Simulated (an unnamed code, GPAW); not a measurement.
# Cost against accuracy in the optics of HfS2 (model structure), part 2 of 2

Aim: to see which settings the spectrum of HfS2 (model structure) depends on, and what each costs. The structure is a model built here, which may or may not match a known phase. The cell is first relaxed with the unnamed code.

GPAW 26.7.0; DFT, revPBE, plane-wave PAW (GPAW data sets), scalar-relativistic, RPA, optical limit.

So far. Step 3 (Ground state): There is a gap, 1.45 eV on this mesh (points off the mesh can give less), so no carriers' term is needed. Step 6 (Broadening, 0.3 eV): The static polarisability goes from 3.40 to 3.38 Å and the strongest peak goes from 6.19 to 6.25 eV.

### Step 7. Tetrahedron sum (continued)

The absorbance of the free sheet has structure finer than the step of the table below, so its rows give means over 0.5 eV, whole bins alone (the curve runs from 0 to 17.5 eV). Peaks (eV: height): base run 2.86: 13.0, 3.43: 6.21, 6.18: 14.1, 9.75: 9.88, 13.25: 5.81; tetrahedron sum 2.90: 8.01, 6.23: 14.7, 9.68: 10.2, 14.13: 5.67.

The runs together. Absorbance of the free sheet against photon energy; means over each step:

```
photon energy (eV)  base run (%)  tetrahedron sum (%)
               0.5        0.0101              0.00847
               1.0        0.0473               0.0394
               1.5         0.171                0.139
               2.0          1.23                 1.03
               2.5          7.93                 5.55
               3.0          8.35                 7.67
               3.5          4.59                 5.79
               4.0          3.19                 4.66
               4.5          4.38                 5.54
               5.0          6.38                 5.67
               5.5          11.1                 10.2
               6.0          12.4                 13.0
               6.5          12.5                 13.3
               7.0          12.5                 12.8
               7.5          9.37                 9.38
               8.0          9.05                 8.54
               8.5          8.55                 8.01
               9.0          9.05                 8.24
               9.5          8.64                 9.06
              10.0          8.33                 7.88
              10.5          5.99                 6.16
              11.0          4.66                 4.83
              11.5          3.76                 3.87
              12.0          4.09                 3.95
              12.5          4.68                 4.55
              13.0          4.93                 4.95
              13.5          5.39                 5.17
              14.0          5.44                 5.34
              14.5          5.00                 4.92
              15.0          4.85                 4.98
              15.5          5.01                 5.17
              16.0          4.60                 4.76
              16.5          3.72                 3.72
              17.0          3.28                 3.19
```

The static polarisability goes from 3.40 to 3.19 Å and the strongest peak goes from 6.19 to 6.24 eV.

### Step 8. One more variant

In this try the input is made faulty on purpose, to show what that does.

df.py reads:

```python
from gpaw.response.df import DielectricFunction

df = DielectricFunction('full.gpw', frequencies={'type': 'nonlinear', 'domega0': 0.03, 'omega2': 8},
                        ecut=50,
                        eta=0.1,
                        nbands=109,
                        truncation='2D',
                        txt='df.txt')
for direction in ['x']:
    df.get_polarizability(xc='RPA', direction=direction, filename=f'df_{direction}.csv')
```

On the command line:

```console
OMP_NUM_THREADS=1 python df.py
```

Numbers of over 12 decimals in the logs are rounded to 6 here.

What it wrote:

```text

--- standard output ---
[traceback left out]
AssertionError: (109, 55)
```

The run ended with an error.

The fault put into the input: more bands than the ground-state file holds.

The cure is to go back to the base run's input.

### Step 9. Local-field cutoff, 20 eV

The size of the dielectric matrix is changed.

df.py reads:

```python
from gpaw.response.df import DielectricFunction

df = DielectricFunction('full.gpw', frequencies={'type': 'nonlinear', 'domega0': 0.03, 'omega2': 8},
                        ecut=20,
                        eta=0.1,
                        nbands=49,
                        truncation='2D',
                        txt='df.txt')
for direction in ['z']:
    df.get_polarizability(xc='RPA', direction=direction, filename=f'df_{direction}.csv')
```

On the command line:

```console
OMP_NUM_THREADS=1 python df.py
```

What it wrote:

```text
Using integrator: PointIntegrator
NonLinearFrequencyDescriptor(from 0.000 to 83.625 eV, 524 points)
Nonperiodic BCs:  [False False  True]
Using integrator: PointIntegrator
NonLinearFrequencyDescriptor(from 0.000 to 83.625 eV, 524 points)
Nonperiodic BCs:  [False False  True]

Calculating chi0 body with:
    Ground state adapter containing:
    Number of spins: 1
    Number of kpoints: 324
    Number of irreducible kpoints: 37
    Number of completely occupied states: 12
    Number of partially occupied states: 12

    Linear response parametrization:
    q_c: [0.0, 0.0, 0.0]
[...]
Calculating chi0 optical extensions with:
    Ground state adapter containing:
    Number of spins: 1
    Number of kpoints: 324
    Number of irreducible kpoints: 37
    Number of completely occupied states: 12
    Number of partially occupied states: 12

    Linear response parametrization:
    Number of frequency points: 524
    Planewave cutoff: 20.0
    Number of bands: 49
    Number of planewaves: 55
    Broadening (eta): 0.1
Integrating chi0 head and wings.

Symmetries of q_c:
    Direct symmetries (Uq -> q): 12
    Indirect symmetries (TUq -> q): 0
In total 12 allowed symmetries.

37 groups of equivalent kpoints. 88.580247% reduction.

Integral kind: spectral function wings
```

The local-field cutoff is low, so local fields may not be converged.

The Im polarisability per area has structure finer than the step of the table below, so its rows give means over 0.5 eV, whole bins alone (the curve runs from 0 to 17.5 eV). Peaks (eV: height): base run 12.18: 0.300, 15.15: 0.337, 17.07: 0.437; local-field cutoff, 20 eV 12.10: 0.234, 13.43: 0.197.

The runs together. Table of Im polarisability per area by photon energy; means over each step:

| photon energy (eV) | base run (Å) | local-field cutoff, 20 eV (Å) |
| --- | --- | --- |
| 0.5 | 1.4e-4 | 1.4e-4 |
| 1.0 | 2.9e-4 | 2.9e-4 |
| 1.5 | 4.6e-4 | 4.6e-4 |
| 2.0 | 7.1e-4 | 7.4e-4 |
| 2.5 | 0.00185 | 0.00219 |
| 3.0 | 0.00332 | 0.00415 |
| 3.5 | 0.00514 | 0.00613 |
| 4.0 | 0.0112 | 0.0124 |
| 4.5 | 0.0112 | 0.0113 |
| 5.0 | 0.00835 | 0.00822 |
| 5.5 | 0.0148 | 0.0140 |
| 6.0 | 0.0310 | 0.0292 |
| 6.5 | 0.0574 | 0.0518 |
| 7.0 | 0.0435 | 0.0393 |
| 7.5 | 0.0391 | 0.0367 |
| 8.0 | 0.0439 | 0.0418 |
| 8.5 | 0.0624 | 0.0579 |
| 9.0 | 0.0565 | 0.0496 |
| 9.5 | 0.0664 | 0.0573 |
| 10.0 | 0.0715 | 0.0666 |
| 10.5 | 0.123 | 0.115 |
| 11.0 | 0.125 | 0.112 |
| 11.5 | 0.169 | 0.156 |
| 12.0 | 0.260 | 0.217 |
| 12.5 | 0.228 | 0.161 |
| 13.0 | 0.220 | 0.170 |
| 13.5 | 0.226 | 0.182 |
| 14.0 | 0.183 | 0.147 |
| 14.5 | 0.183 | 0.148 |
| 15.0 | 0.285 | 0.219 |
| 15.5 | 0.313 | 0.235 |
| 16.0 | 0.317 | 0.254 |
| 16.5 | 0.379 | 0.329 |
| 17.0 | 0.426 | 0.380 |

### Step 10. Result

Missteps, static runs and runs along another axis are left out of this table.

The runs compared:

```
no.                       run  static polarisability along x (Å)  strongest absorbance peak (eV)
  1  dielectric function, RPA                              3.403                           6.194
  2        broadening, 0.3 eV                              3.382                           6.245
  3           tetrahedron sum                              3.194                           6.241
```

### Step 11. What came out

```yaml
static_polarisability_along_x: 3.40 Å
strongest_absorbance_peak: 6.19 eV
peak_absorbance: 14.1 %
```

**Reading.** The static polarisability, missteps apart, moves most in “tetrahedron sum” (-6 %). It changes by under 1 % in “broadening, 0.3 eV”. In the base run the highest peak of the absorbance is 14.1 % of normally incident light, at 6.19 eV (E ∥ x, up to 17 eV). Across the runs of step 10 the static polarisability along x runs from 3.19 Å (tetrahedron sum) to 3.40 Å (dielectric function, RPA). Excitons and phonon-assisted transitions are missing; revPBE gaps are as a rule too small, which pulls the onset down and the polarisability up. Spin-orbit coupling is left out although heavy atoms are present. The sum runs over mesh points, so small or evenly spaced maxima can still be ripples of the mesh. The curves end at 17 eV, about where the summed bands run out. GPAW gives the polarisability directly, with the Coulomb interaction cut off across the sheet. In this version of GPAW the matrix elements of the optical limit are incomplete, which can lower ε − 1 by up to a tenth where first-row anions or d states rule, and shift it by more in d metals.

[Machine, clock and banner lines and Python warnings are left out of the logs.]

[Logs are printed without paths, hosts, clocks, repeated set-up lines and the standing remarks that a program may print on its own settings, such as how far it seeks lower states.]

[Hosts, paths, dates, database ids (printed as entryN), source tags and the programs' standing remarks are cut or masked in the printed files.]
